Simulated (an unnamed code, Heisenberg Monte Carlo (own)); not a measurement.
# From J_ij to an ordering temperature, by hand: NaNiO2

Task: from a short table of exchange couplings for NaNiO2, derive the molecular field and what follows from it.

Program: the unnamed code. Level of theory: LDA with U = 3.6 eV on Ni d; plane-wave spin-polarised DFT, collinear, default PAW files, exchange couplings from one run's states. Results are calculated unless marked as measured.

In doubt: couplings from runs with rigid moments are approximate, which bears on exchange couplings and what follows from them.

## (1) Set-up

It takes space group R-3m (No. 166, trigonal). Conventional cell: a = 2.945 Å, b = 2.945 Å, c = 15.519 Å, α = 90.00°, β = 90.00°, γ = 120.00°. Nearest to Na lie 6 O at 2.33 Å. Ni has 6 O at 1.97 Å nearest. Nearest to O lie 3 Ni at 1.97 Å and 3 Na at 2.33 Å. Farther neighbours and most contacts between anions are not listed.

## (2) Given

File input.yaml:

```yaml
crystal:
  lattice:
    - [1.4725919176, 0.85020134, 5.1728483878]
    - [-1.4725919176, 0.85020134, 5.1728483878]
    - [0.0, -1.70040268, 5.1728483878]
  atoms:
    - { symbol: Na, position: [0.5, 0.5, 0.5] }
    - { symbol: Ni, position: [0.0, 0.0, 0.0], spin: 1.0 }
    - { symbol: O, position: [0.26896567, 0.26896567, 0.26896567] }
    - { symbol: O, position: [0.73103433, 0.73103433, 0.73103433] }
magnetization:
  spin_polarized: true
kpoints:
  mp_grid: { grid: [10, 10, 10] }
  band_path:
    path:
      - [0.0, 0.0, 0.0]
      - [0.5, 0.5, 0.5]
      - [0.8153242001, 0.1846757999, 0.5]
      - [0.5, -0.1846757999, 0.1846757999]
      - [0.5, 0.0, 0.0]
      - [0.0, 0.0, 0.0]
      - [0.3423379, -0.3423379, 0.0]
    npoints: 11
hamiltonian:
  xc: lda
  hubbard:
    sites: [{ species: Ni, l: d, u_eff: 3.6, starting_ns: occupation_matrices }]
scf:
  occupations: { method: fermi_dirac, width: 0.1 }
  lower_state_search: "off"
output:
  write_bands: true
  eigenstates:
    nscf_kmesh: { grid: [10, 10, 10] }
    top_band: c40
    exchange_couplings: { magnetic: [{ species: Ni }] }
checkpoint:
  read: ground.run
```

Command:

```console
> dft run input.yaml --threads 2 --pin off --max-ram 5120MiB --backend cpu --events-out ev --progress --plain --runs-dir out
```

Numbers of over 12 decimals in the logs are rounded to 6 here.

The program printed:

```text
[...]
k-point 0 ↑: bands = [... 16 lower, 7.6350, 7.7467, 7.7467, 9.9759, 9.9759, 13.2757, 17.2393, 19.2839]
  k-point 1 ↑: bands = [... 16 lower, 7.5874, 7.7548, 7.7672, 9.6508, 9.9153, 13.7490, 17.6426, 19.4332]
  k-point 2 ↑: bands = [... 16 lower, 7.4599, 7.6928, 7.8248, 8.9968, 9.8184, 14.8396, 18.4352, 19.8526]
  k-point 115 ↓: bands = [... 16 lower, 7.6566, 7.6566, 7.9625, 11.6068, 11.6068, 15.2704, 16.0737, 18.9069]
Occupation matrices written to <dir>
[key lines of the parts left out:]
SCF converged after 16 iterations
Magnetization: 1.0000 μB (20.0000 up, 19.0000 down)
Free energy (F): -8348.603410 eV
Fermi energy:    9.402004 eV
```

It took 5.5 min on 2 threads of Arm Neoverse V2, shared host; peak memory 1.2 GiB; 11 min of CPU time.

This run about the ferromagnetic state, at constrained moments, gave the couplings below. The convention is E = −Σ J_ij e_i·e_j over ordered pairs of unit vectors, so every pair counts twice and J > 0 favours parallel moments. The Ni atoms that carry the moments see the same couplings, so one of them stands for all; s is +1 for neighbours whose moment is parallel in this state and −1 for opposed ones.

```csv
distance (Å),neighbours z,s,J (meV)
2.95,6,+1,2.92
5.10,6,+1,-0.252
5.45,6,+1,-0.0284
5.89,6,+1,2.97
6.19,6,+1,0.344
```

Shells beyond 6.19 Å are left out: from this cut on the running sum stays, over the next shells, within 2.5 % of the sum out to 11.6 Å, so closeness to the program's value is partly built in; the exercise shows the formula.

## (3) Mean-field temperature

Replace the neighbours of one spin by their thermal mean, ⟨e_j⟩ = s_j m ẑ. Since each pair enters the energy twice, the spin feels E = −h e_z with h = 2 J₀ m and J₀ = Σ z s J. A classical unit vector in this field has m = L(h/k_BT), and the Langevin function starts as L(x) ≈ x/3. A solution with m ≠ 0 first appears where 2 J₀/(3 k_BT) = 1.

| distance (Å) | z × s × J | term (meV) | running J₀ (meV) | 2 J₀/3k_B (K) |
| --- | --- | --- | --- | --- |
| 2.95 | 6 × (+1) × (2.92) | 17.5 | 17.5 | 136 |
| 5.10 | 6 × (+1) × (-0.252) | -1.51 | 16.0 | 124 |
| 5.45 | 6 × (+1) × (-0.0284) | -0.170 | 15.8 | 123 |
| 5.89 | 6 × (+1) × (2.97) | 17.8 | 33.7 | 260 |
| 6.19 | 6 × (+1) × (0.344) | 2.06 | 35.7 | 276 |

With k_B = 0.08617 meV/K: T = 2 × 35.72 / (3 × 0.08617) = 276 K. The program, summing all shells, gives 275 K.

## (4) Spin waves

A small precession e_i ∝ exp(iq·R_i) about the ferromagnet obeys ħω(q) = (2g/μ)[J(0) − J(q)], without damping, with g = 2, μ = 0.9999 the moment in Bohr magnetons that a rotation carries, and J(q) = Σ J cos(q·R). At the point S0, q = (0.342, -0.342, 0.000) in fractions of the reciprocal vectors:

| distance (Å) | z | Σ cos(q·R) | (z − Σ cos) × J (meV) |
| --- | --- | --- | --- |
| 2.95 | 6 | -2.99 | 26.3 |
| 5.10 | 6 | 5.94 | -0.0144 |
| 5.45 | 6 | -0.19 | -0.176 |
| 5.89 | 6 | -2.96 | 26.6 |
| 6.19 | 6 | 0.40 | 1.93 |

The sum is 54.6 meV, so ħω = 4 × 54.60 / 0.9999 = 218 meV. The program's branch has 218 meV there.

## (5) A check against total energies

The energy of a collinear order is −Σ z s J a spin, with the signs s of that order. Summed by program over every pair out to 11.6 Å, against the free energies of self-consistent runs at a smearing of 0.1 eV (meV a magnetic atom, above «ferro +»; q in fractions of the reciprocal vectors of the smallest cell):

| typed order | from the couplings | self-consistent | largest moment (μB) |
| --- | --- | --- | --- |
| antiferro q=(1/2,1/2,1/2) +− | 3.84 | 3.86 | 0.96 |
| antiferro q=(0,1/2,1/2) +− | 21.2 | 27.0 | 0.98 |
| antiferro q=(0,0,1/2) +− | 25.0 | 29.3 | 0.98 |

## (6) Results

- J₀ from the table: 35.7 meV
- mean-field temperature by hand: 276 K
- mean-field temperature of the program: 275 K
- magnon at S0, by hand and by the program: 218 and 218 meV

The table gives J₀ = 35.7 meV and a mean-field temperature of 276 K, 0.40 % from the program's value. Summed by distance, the neighbours at 5.89 Å support the order most, with 17.8 meV. The couplings miss the energies of the other orders by up to 21 %; leaving out the last 1 Å of pairs moves the sums by up to 0.232 meV. Fluctuations lower the estimate: 209 K by Tyablikov and 203 K by Monte Carlo (own code), smoothed heat-capacity peak, against 275 K in mean field.

What this leaves open: In sibling runs with other settings (the kind of rotation and strain; 1 of 5 at rigid moments) the mean-field temperature, where this order stays the lowest by its couplings, runs from 257 to 285 K. This exercise is set only for crystals whose listed pairs give the program's mean-field value within 4 %, so that agreement is no test of the method. Temperatures are for classical spins of fixed length. The cell is a computed entry of a database, at its computed volume; whether it is the phase that this substance takes at low temperature was not checked, so the results belong to this structure alone. The program's own search for lower states was off in the run that this rests on. This state has no gap, for one spin at least. Whether the real crystal is a metal was not checked: correlation or a distortion that this level or cell lacks can open a gap in such compounds, and a U can create order in a metal.

[Logs and program files are shortened in this print: banners, set-up blocks, solver, clock and traceback lines can be left out without a mark of their own.]

[Logs are printed without paths, hosts, clocks, repeated set-up lines and the standing remarks that a program may print on its own settings, such as how far it seeks lower states.]

[Hosts, paths, dates, database ids (printed as entryN), source tags and the programs' standing remarks are cut or masked in the printed files.]

[Where a cell is said to come from a database of computed structures, the database is the Materials Project.]
